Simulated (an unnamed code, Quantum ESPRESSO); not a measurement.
## SmP (Fm-3m): zone-centre phonons

Wanted: the vibrations of SmP (Fm-3m) at Γ, by two programs.

Main program and level: Quantum ESPRESSO 7.5; DFT PBEsol, scalar-relativistic, plane waves, PseudoDojo norm-conserving, 4f in core pseudopotentials.

## 1. Starting point

The structure is cubic, space group Fm-3m (No. 225). The conventional cell has a = 5.760 Å, b = 5.760 Å, c = 5.760 Å, α = 90.00°, β = 90.00°, γ = 90.00°. Nearest to Sm lie 6 P at 2.88 Å. P has 6 Sm at 2.88 Å nearest. Farther neighbours are not listed.

## 2. A first look

Before anything dear is run, a loose run with smearing shows whether this is a metal and how far the cell is from rest.

Input file probe.in:

```
&control
   calculation = 'scf'
   prefix = 'x'
   outdir = './tmp'
   pseudo_dir = './pseudo'
   tprnfor = .true.
   tstress = .true.
   verbosity = 'high'
/
&system
   ibrav = 2
   celldm(1) = 10.88482248
   nat = 2
   ntyp = 2
   ecutwfc = 42.0
   input_dft = 'pbesol'
   occupations = 'smearing'
   smearing = 'gaussian'
   degauss = 0.01
/
&electrons
   conv_thr = 1.0d-07
   mixing_beta = 0.7
   electron_maxstep = 100
/
ATOMIC_SPECIES
 Sm    150.3600  Sm.upf
 P      30.9738  P.upf
ATOMIC_POSITIONS crystal
 Sm     0.000000000   0.000000000   0.000000000
 P      0.500000000   0.500000000   0.500000000
K_POINTS automatic
 6 6 6 0 0 0
```

Command:

```console
OMP_NUM_THREADS=1 mpirun -n 2 pw.x -nk 2 -in probe.in > probe.out
```

What it wrote:

```text
[banners, grids, parts of the stress and lines that vanish by symmetry left out]
Program PWSCF v.7.5
     IMPORTANT: XC functional enforced from input :
     Exchange-correlation= PBESOL
                           (   1   4  10   8   0   0   0)
[...]
kinetic-energy cutoff     =      42.0000  Ry
     charge density cutoff     =     168.0000  Ry
     scf convergence threshold =      1.0E-07
[...]
Exchange-correlation= PBESOL
                           (   1   4  10   8   0   0   0)
[...]
48 Sym. Ops., with inversion, found
[...]
(     0          1          0      )
                  (     0          0          1      )
[...]
(  0.0000000  1.0000000  0.0000000 )
                  (  0.0000000  0.0000000  1.0000000 )
[...]
(     1          0         -1      )
[...]
(  0.0000000 -1.0000000  0.0000000 )
[...]
(     0          1         -1      )
                  (     0          1          0      )
[...]
( -1.0000000  0.0000000  0.0000000 )
                  (  0.0000000  1.0000000  0.0000000 )
[...]
number of k points=    16  Gaussian smearing, width (Ry)=  0.0100
[...]
End of self-consistent calculation
[...]
the Fermi energy is     9.5011 ev
!    total energy              =     -94.04013305 Ry
[...]
convergence has been achieved in   8 iterations
[...]
atom    1 type  1   force =     0.00000000    0.00000000    0.00000000
     atom    2 type  2   force =     0.00000000    0.00000000   -0.00000000
[...]
Total force =     0.000000     Total SCF correction =     0.000000
[...]
total   stress  (Ry/bohr**3)                   (kbar)     P=      -21.71
[...]
XML data file, charge density, pseudopotentials, collected wavefunctions

   JOB DONE.
```

It took 3.2 s on 2 MPI ranks of Intel Xeon Platinum 8559C (Emerald Rapids), shared host.

Read from the output:

```yaml
volume_per_atom: 23.89 Å³
pressure: -2.171 GPa
gap_on_the_k_mesh: 0 eV
```

No gap opens on this mesh, so smearing is kept; the start stands at -2.2 GPa.

## 3. Relaxing the cell and atoms

Frequencies change by per cents with a per cent of volume, so the structure is first brought to rest at this level of theory.

Input file relax.in:

```
&control
   calculation = 'vc-relax'
   prefix = 'x'
   outdir = './tmp'
   pseudo_dir = './pseudo'
   tprnfor = .true.
   tstress = .true.
   forc_conv_thr = 2.0d-05
   etot_conv_thr = 1.0d-07
   nstep = 40
/
&system
   ibrav = 2
   celldm(1) = 10.88482248
   nat = 2
   ntyp = 2
   ecutwfc = 42.0
   input_dft = 'pbesol'
   occupations = 'smearing'
   smearing = 'mv'
   degauss = 0.02
/
&electrons
   conv_thr = 1.0d-11
   mixing_beta = 0.7
   electron_maxstep = 100
/
&ions
/
&cell
   press_conv_thr = 0.1
/
ATOMIC_SPECIES
 Sm    150.3600  Sm.upf
 P      30.9738  P.upf
ATOMIC_POSITIONS crystal
 Sm     0.000000000   0.000000000   0.000000000
 P      0.500000000   0.500000000   0.500000000
K_POINTS automatic
 10 10 10 0 0 0
```

Command:

```console
OMP_NUM_THREADS=1 mpirun -n 2 pw.x -nk 2 -in relax.in > relax.out
```

What it wrote:

```text
[banners, grids, parts of the stress and lines that vanish by symmetry left out]
[banner, memory and clock lines left out]
Program PWSCF v.7.5

[...]
Exchange-correlation= PBESOL
                           (   1   4  10   8   0   0   0)
[...]
kinetic-energy cutoff     =      42.0000  Ry
     charge density cutoff     =     168.0000  Ry
     scf convergence threshold =      1.0E-11
[...]
energy convergence thresh.=      1.0E-07
     force convergence thresh. =      2.0E-05
     press convergence thresh. =      1.0E-01
     Exchange-correlation= PBESOL
                           (   1   4  10   8   0   0   0)
[...]
48 Sym. Ops., with inversion, found
[...]
number of k points=    47  Marzari-Vanderbilt smearing, width (Ry)=  0.0200
[...]
End of self-consistent calculation
[...]
the Fermi energy is     9.6066 ev
!    total energy              =     -94.04050491 Ry
[...]
convergence has been achieved in  12 iterations
[...]
atom    1 type  1   force =     0.00000000    0.00000000    0.00000000
     atom    2 type  2   force =     0.00000000    0.00000000    0.00000000
     Total force =     0.000000     Total SCF correction =     0.000000
[...]
total   stress  (Ry/bohr**3)                   (kbar)     P=      -21.67
[...]
number of bfgs steps    =   0
[...]
CELL_PARAMETERS (alat= 10.88482248)
[...]
ATOMIC_POSITIONS (crystal)
Sm               0.0000000000        0.0000000000        0.0000000000
P                0.5000000000        0.5000000000        0.5000000000
[...]
New effective cutoffs (rho, wfc):  169.18   42.31
[...]
End of self-consistent calculation
[...]
the Fermi energy is     9.7419 ev
!    total energy              =     -94.04091523 Ry
[...]
convergence has been achieved in   7 iterations
[...]
atom    1 type  1   force =    -0.00000000   -0.00000000    0.00000000
     atom    2 type  2   force =     0.00000000    0.00000000   -0.00000000
     Total force =     0.000000     Total SCF correction =     0.000000
[...]
total   stress  (Ry/bohr**3)                   (kbar)     P=      -12.26
[...]
number of bfgs steps    =   1
[...]
CELL_PARAMETERS (alat= 10.88482248)
[...]
ATOMIC_POSITIONS (crystal)
Sm               0.0000000000       -0.0000000000        0.0000000000
P                0.5000000000        0.5000000000        0.5000000000
[...]
New effective cutoffs (rho, wfc):  170.80   42.71
[...]
End of self-consistent calculation
[...]
the Fermi energy is     9.9185 ev
!    total energy              =     -94.04109902 Ry
[...]
convergence has been achieved in   9 iterations
[...]
atom    1 type  1   force =    -0.00000000   -0.00000000   -0.00000000
     atom    2 type  2   force =     0.00000000    0.00000000    0.00000000
     Total force =     0.000000     Total SCF correction =     0.000000
[...]
total   stress  (Ry/bohr**3)                   (kbar)     P=        0.40
[...]
number of bfgs steps    =   2
[...]
CELL_PARAMETERS (alat= 10.88482248)
[...]
ATOMIC_POSITIONS (crystal)
[...]
New effective cutoffs (rho, wfc):  170.74   42.70
[...]
End of self-consistent calculation
[...]
the Fermi energy is     9.9129 ev
!    total energy              =     -94.04109921 Ry
[...]
convergence has been achieved in   6 iterations
[...]
atom    1 type  1   force =     0.00000000    0.00000000    0.00000000
     atom    2 type  2   force =     0.00000000    0.00000000    0.00000000
     Total force =     0.000000     Total SCF correction =     0.000000
[...]
total   stress  (Ry/bohr**3)                   (kbar)     P=       -0.01
[...]
number of bfgs steps    =   3
[...]
small trust_radius: resetting bfgs history
[...]
CELL_PARAMETERS (alat= 10.88482248)
[...]
ATOMIC_POSITIONS (crystal)
[...]
New effective cutoffs (rho, wfc):  170.74   42.70
[...]
End of self-consistent calculation
[...]
the Fermi energy is     9.9129 ev
!    total energy              =     -94.04109921 Ry
[...]
convergence has been achieved in   3 iterations
[...]
atom    1 type  1   force =     0.00000000    0.00000000    0.00000000
     atom    2 type  2   force =     0.00000000    0.00000000    0.00000000
     Total force =     0.000000     Total SCF correction =     0.000000
[...]
total   stress  (Ry/bohr**3)                   (kbar)     P=       -0.00
[...]
bfgs converged in   5 scf cycles and   4 bfgs steps
[...]
End of BFGS Geometry Optimization
     Final enthalpy           =     -94.0410992112 Ry
     File ./tmp/x.bfgs deleted, as requested
[...]
CELL_PARAMETERS (alat= 10.88482248)
[...]
ATOMIC_POSITIONS (crystal)
Sm               0.0000000000       -0.0000000000        0.0000000000
P                0.5000000000        0.5000000000        0.5000000000
[...]
Final scf calculation at the relaxed structure.
[...]
kinetic-energy cutoff     =      42.0000  Ry
     charge density cutoff     =     168.0000  Ry
     scf convergence threshold =      1.0E-13
[...]
press convergence thresh. =      1.0E-01
     Exchange-correlation= PBESOL
                           (   1   4  10   8   0   0   0)
[...]
48 Sym. Ops., with inversion, found
[...]
number of k points=    47  Marzari-Vanderbilt smearing, width (Ry)=  0.0200
[...]
c_bands:  1 eigenvalues not converged
     c_bands:  1 eigenvalues not converged
     c_bands:  1 eigenvalues not converged
     c_bands:  1 eigenvalues not converged
     c_bands:  1 eigenvalues not converged
     c_bands:  2 eigenvalues not converged
[...]
End of self-consistent calculation
[...]
the Fermi energy is     9.9130 ev
!    total energy              =     -94.04092167 Ry
[...]
convergence has been achieved in  13 iterations
[...]
atom    1 type  1   force =    -0.00000000   -0.00000000    0.00000000
     atom    2 type  2   force =    -0.00000000    0.00000000   -0.00000000
     Total force =     0.000000     Total SCF correction =     0.000000
[...]
total   stress  (Ry/bohr**3)                   (kbar)     P=       -0.82
[...]
XML data file, charge density, pseudopotentials, collected wavefunctions
```

Wall time 29 s (2 MPI ranks); 56 s of CPU time.

Step by step:

```tsv
step	energy less that of the first step (eV)	largest force (eV/Å)	pressure (GPa)	volume (Å³)
1	0.0000	0.0000	-2.17	47.78
2	-0.0056	0.0000	-1.23	47.25
3	-0.0081	0.0000	0.04	46.58
4	-0.0081	0.0000	0.00	46.60
5	-0.0081	0.0000	0.00	46.60
6	-0.0057	0.0000	-0.08	46.60
```

```tsv
conventional cell, symmetrised	before	after	change
a (Å)	5.760	5.712	-0.8 %
b (Å)	5.760	5.712	-0.8 %
c (Å)	5.760	5.712	-0.8 %
volume (Å³/atom)	23.89	23.30	-2.5 %
```

The relaxed structure:

```cif
data_structure
_symmetry_space_group_name_H-M 'P 1'
_symmetry_Int_Tables_number 1
_cell_length_a 4.0393
_cell_length_b 4.0393
_cell_length_c 4.0393
_cell_angle_alpha 60.000
_cell_angle_beta 60.000
_cell_angle_gamma 60.000
_cell_volume 46.60
loop_
_atom_site_label
_atom_site_type_symbol
_atom_site_fract_x
_atom_site_fract_y
_atom_site_fract_z
_atom_site_occupancy
Sm1 Sm 0.00000 0.00000 0.00000 1
P2 P 0.50000 0.50000 0.50000 1
```

The last row of the table of steps is pw.x's closing run on a basis chosen anew for the final cell, so its energy can jump.

Read from the output:

| Property | Result |
| --- | --- |
| volume per atom | 23.30 Å³ |
| pressure | -0.08200 GPa |

The volume changes by -2.5 % from the cell with which this run began.

## 4. Self-consistent run for the response

The response is built on this ground state, so it is converged far tighter than an energy would need. Smearing stays on, as the first look found no gap above 0.3 eV.

Input file scf.in:

```
&control
   calculation = 'scf'
   prefix = 'x'
   outdir = './tmp'
   pseudo_dir = './pseudo'
   tprnfor = .true.
   tstress = .true.
/
&system
   ibrav = 2
   celldm(1) = 10.79498275
   nat = 2
   ntyp = 2
   ecutwfc = 42.0
   input_dft = 'pbesol'
   occupations = 'smearing'
   smearing = 'mv'
   degauss = 0.02
/
&electrons
   conv_thr = 1.0d-12
   mixing_beta = 0.7
   electron_maxstep = 100
/
ATOMIC_SPECIES
 Sm    150.3600  Sm.upf
 P      30.9738  P.upf
ATOMIC_POSITIONS crystal
 Sm     0.000000000   0.000000000   0.000000000
 P      0.500000000   0.500000000   0.500000000
K_POINTS automatic
 12 12 12 0 0 0
```

Command:

```console
OMP_NUM_THREADS=1 mpirun -n 2 pw.x -nk 2 -in scf.in > scf.out
```

What it wrote:

```text
[banners, grids, parts of the stress and lines that vanish by symmetry left out]
[banner, memory and clock lines left out]
Program PWSCF v.7.5

[...]
Exchange-correlation= PBESOL
                           (   1   4  10   8   0   0   0)
[...]
kinetic-energy cutoff     =      42.0000  Ry
     charge density cutoff     =     168.0000  Ry
     scf convergence threshold =      1.0E-12
[...]
Exchange-correlation= PBESOL
                           (   1   4  10   8   0   0   0)
[...]
48 Sym. Ops., with inversion, found
[...]
number of k points=    72  Marzari-Vanderbilt smearing, width (Ry)=  0.0200
[...]
End of self-consistent calculation
[...]
the Fermi energy is     9.9387 ev
!    total energy              =     -94.04097165 Ry
[...]
convergence has been achieved in  11 iterations
[...]
atom    1 type  1   force =     0.00000000    0.00000000    0.00000000
     atom    2 type  2   force =     0.00000000    0.00000000   -0.00000000
     Total force =     0.000000     Total SCF correction =     0.000000
[...]
total   stress  (Ry/bohr**3)                   (kbar)     P=       -0.96
[...]
XML data file, charge density, pseudopotentials, collected wavefunctions
```

Wall time 12 s (2 MPI ranks).

Numbers from this step:

```yaml
pressure: -0.09600 GPa
```

The cell stands at -0.096 GPa, close enough for phonons.

## 5. Zone-centre response

At q = 0 one unit cell holds all displacements; symmetry groups them into irreducible representations that are solved one by one. With smeared occupations no response to a homogeneous field can be asked.

Input file ph.in:

```
phonons
&inputph
   prefix = 'x'
   outdir = './tmp'
   fildyn = 'g.dyn'
   tr2_ph = 1.0d-18
   alpha_mix(1) = 0.4
   nmix_ph = 8
/
0.000000000 0.000000000 0.000000000
```

Command:

```console
OMP_NUM_THREADS=1 mpirun -n 2 ph.x -nk 2 -in ph.in > ph.out
```

What it wrote:

```text
[banners, grids, parts of the stress and lines that vanish by symmetry left out]
[banner, memory and clock lines left out]
Program PHONON v.7.5

     ./tmp/x.save/

     IMPORTANT: XC functional enforced from input :
     Exchange-correlation= PBESOL
                           (   1   4  10   8   0   0   0)
     Any further DFT definition will be discarded
     Please, verify this is what you really want

     G-vector sticks info

     Reading collected, re-writing distributed wavefunctions in ./tmp/

     Number and degeneracy of irreps per q-point
       N         xq(1)         xq(2)         xq(3)   N irreps
       1   0.000000000   0.000000000   0.000000000       2
        3   3

     Calculation of q =    0.0000000   0.0000000   0.0000000

     phonons

     bravais-lattice index     =            2
     lattice parameter (alat)  =      10.7950  a.u.
     unit-cell volume          =     314.4893 (a.u.)^3
     number of atoms/cell      =            2
     number of atomic types    =            2
     kinetic-energy cut-off    =      42.0000  Ry
     charge density cut-off    =     168.0000  Ry
     convergence threshold     =      1.0E-18
     beta                      =       0.4000
     number of iterations used =            8
     Exchange-correlation= PBESOL
                           (   1   4  10   8   0   0   0)

     celldm(1)=   10.79498  celldm(2)=    0.00000  celldm(3)=    0.00000
     celldm(4)=    0.00000  celldm(5)=    0.00000  celldm(6)=    0.00000

     crystal axes: (cart. coord. in units of alat)
               a(1) = ( -0.5000  0.0000  0.5000 )
               a(2) = (  0.0000  0.5000  0.5000 )
               a(3) = ( -0.5000  0.5000  0.0000 )

     reciprocal axes: (cart. coord. in units 2 pi/alat)
               b(1) = ( -1.0000 -1.0000  1.0000 )
               b(2) = (  1.0000  1.0000  1.0000 )
               b(3) = ( -1.0000  1.0000 -1.0000 )

     Atoms inside the unit cell:

     Cartesian axes

     site n.  atom      mass           positions (alat units)
        1  Sm    150.3600   tau(    1) = (    0.00000    0.00000    0.00000  )
        2  P      30.9738   tau(    2) = (   -0.50000    0.50000    0.50000  )

     Computing dynamical matrix for
                    q = (   0.0000000   0.0000000   0.0000000 )

     49 Sym.Ops. (with q -> -q+G )

     G cutoff =  495.8992  (  11575 G-vectors)     FFT grid: ( 32, 32, 32)

     number of k points=    72  Marzari-Vanderbilt smearing, width (Ry)=  0.0200
                       cart. coord. in units 2pi/alat
        k(    1) = (   0.0000000   0.0000000   0.0000000), wk =   0.0011574
        k(    2) = (  -0.0833333   0.0833333  -0.0833333), wk =   0.0092593
        k(    3) = (  -0.1666667   0.1666667  -0.1666667), wk =   0.0092593
        [... further k-points left out ...]

     PseudoPot. # 1 for Sm read from file:
     ./pseudo/Sm.upf
     Pseudo is Norm-conserving + core correction, Zval = 11.0
     Using radial grid of 1728 points,  7 beta functions with:
                l(1) =   0
                l(2) =   0
                l(3) =   1
                l(4) =   1
                l(5) =   2
                l(6) =   2
                l(7) =   3

     PseudoPot. # 2 for P  read from file:
     ./pseudo/P.upf
     Pseudo is Norm-conserving + core correction, Zval =  5.0
     Using radial grid of 1298 points,  6 beta functions with:
                l(1) =   0
                l(2) =   0
                l(3) =   1
                l(4) =   1
                l(5) =   2
                l(6) =   2

     Mode symmetry, O_h (m-3m)  point group:

     Atomic displacements:
     There are    2 irreducible representations

     Representation     1      3 modes -  To be done

     Representation     2      3 modes -  To be done

     Alpha used in Ewald sum =   1.7000

     Representation #   1 modes #   1   2   3

     Self-consistent Calculation
      thresh= 1.000E-02 alpha_mix =  0.400 |ddv_scf|^2 =  1.887E-07
      thresh= 4.344E-05 alpha_mix =  0.400 |ddv_scf|^2 =  9.008E-09
      thresh= 9.491E-06 alpha_mix =  0.400 |ddv_scf|^2 =  5.553E-10
      thresh= 2.357E-06 alpha_mix =  0.400 |ddv_scf|^2 =  1.799E-11
      thresh= 4.241E-07 alpha_mix =  0.400 |ddv_scf|^2 =  1.678E-13
      thresh= 4.096E-08 alpha_mix =  0.400 |ddv_scf|^2 =  3.519E-14
      thresh= 1.876E-08 alpha_mix =  0.400 |ddv_scf|^2 =  9.658E-17
      thresh= 9.828E-10 alpha_mix =  0.400 |ddv_scf|^2 =  1.618E-18
      thresh= 1.272E-10 alpha_mix =  0.400 |ddv_scf|^2 =  7.358E-20

     End of self-consistent calculation

     Convergence has been achieved

     Representation #   2 modes #   4   5   6

     Self-consistent Calculation
      thresh= 1.000E-02 alpha_mix =  0.400 |ddv_scf|^2 =  1.140E-06
      thresh= 1.068E-04 alpha_mix =  0.400 |ddv_scf|^2 =  6.970E-08
      thresh= 2.640E-05 alpha_mix =  0.400 |ddv_scf|^2 =  2.958E-09
      thresh= 5.439E-06 alpha_mix =  0.400 |ddv_scf|^2 =  1.217E-10
      thresh= 1.103E-06 alpha_mix =  0.400 |ddv_scf|^2 =  1.739E-12
      thresh= 1.319E-07 alpha_mix =  0.400 |ddv_scf|^2 =  2.455E-13
      thresh= 4.954E-08 alpha_mix =  0.400 |ddv_scf|^2 =  2.021E-15
      thresh= 4.495E-09 alpha_mix =  0.400 |ddv_scf|^2 =  6.130E-18
      thresh= 2.476E-10 alpha_mix =  0.400 |ddv_scf|^2 =  1.153E-18
      thresh= 1.074E-10 alpha_mix =  0.400 |ddv_scf|^2 =  3.072E-21

     End of self-consistent calculation

     Convergence has been achieved

     Number of q in the star =    1
     List of q in the star:
          1   0.000000000   0.000000000   0.000000000

     Diagonalizing the dynamical matrix

     q = (    0.000000000   0.000000000   0.000000000 )

 **************************************************************************
     freq (    1) =      -0.178117 [THz] =      -5.941344 [cm-1]
     freq (    2) =      -0.178117 [THz] =      -5.941344 [cm-1]
     freq (    3) =      -0.178117 [THz] =      -5.941344 [cm-1]
     freq (    4) =       6.811402 [THz] =     227.203906 [cm-1]
     freq (    5) =       6.811402 [THz] =     227.203906 [cm-1]
     freq (    6) =       6.811402 [THz] =     227.203906 [cm-1]
 **************************************************************************

     Mode symmetry, O_h (m-3m)  point group:

     freq (   1-   3) =         -5.9  [cm-1]   --> T_1u G_15  G_4- I
     freq (   4-   6) =        227.2  [cm-1]   --> T_1u G_15  G_4- I
```

Wall time 2.2 min (2 MPI ranks); 3.1 min of CPU time.

Numbers from this step:

| Quantity | Value |
| --- | --- |
| largest acoustic frequency at the zone centre before the sum rule | -5.94 cm⁻¹ |
| highest optical zone-centre mode (no LO-TO term) | 227.2 cm⁻¹ |
| lowest optical zone-centre mode | 227.2 cm⁻¹ |

Optical modes; normalised displacements of the dynamical-matrix file. The modes at Γ (shares of kinetic energy by element, %):

```tsv
mode	frequency (cm⁻¹)	symmetry	Sm %	P %
1	227.2	T1u	17	83
2	227.2	T1u	17	83
3	227.2	T1u	17	83
```

Displacements in mode 3 (227.2 cm⁻¹), the largest set to 1:
```
Sm1  0.10 -0.21 -0.06
P2  -0.48  1.00  0.31
```

The acoustic modes at Γ come out as far as 5.9 cm⁻¹ from zero, where they should vanish, a small numerical error.

(Part 1 of 2 ends here.)

[Host names and launcher messages were left out of these logs when they were recorded.]

[Logs are printed without paths, hosts, clocks, repeated set-up lines and the standing remarks that a program may print on its own settings, such as how far it seeks lower states.]

[Hosts, paths, dates, database ids (printed as entryN), source tags and the programs' standing remarks are cut or masked in the printed files.]
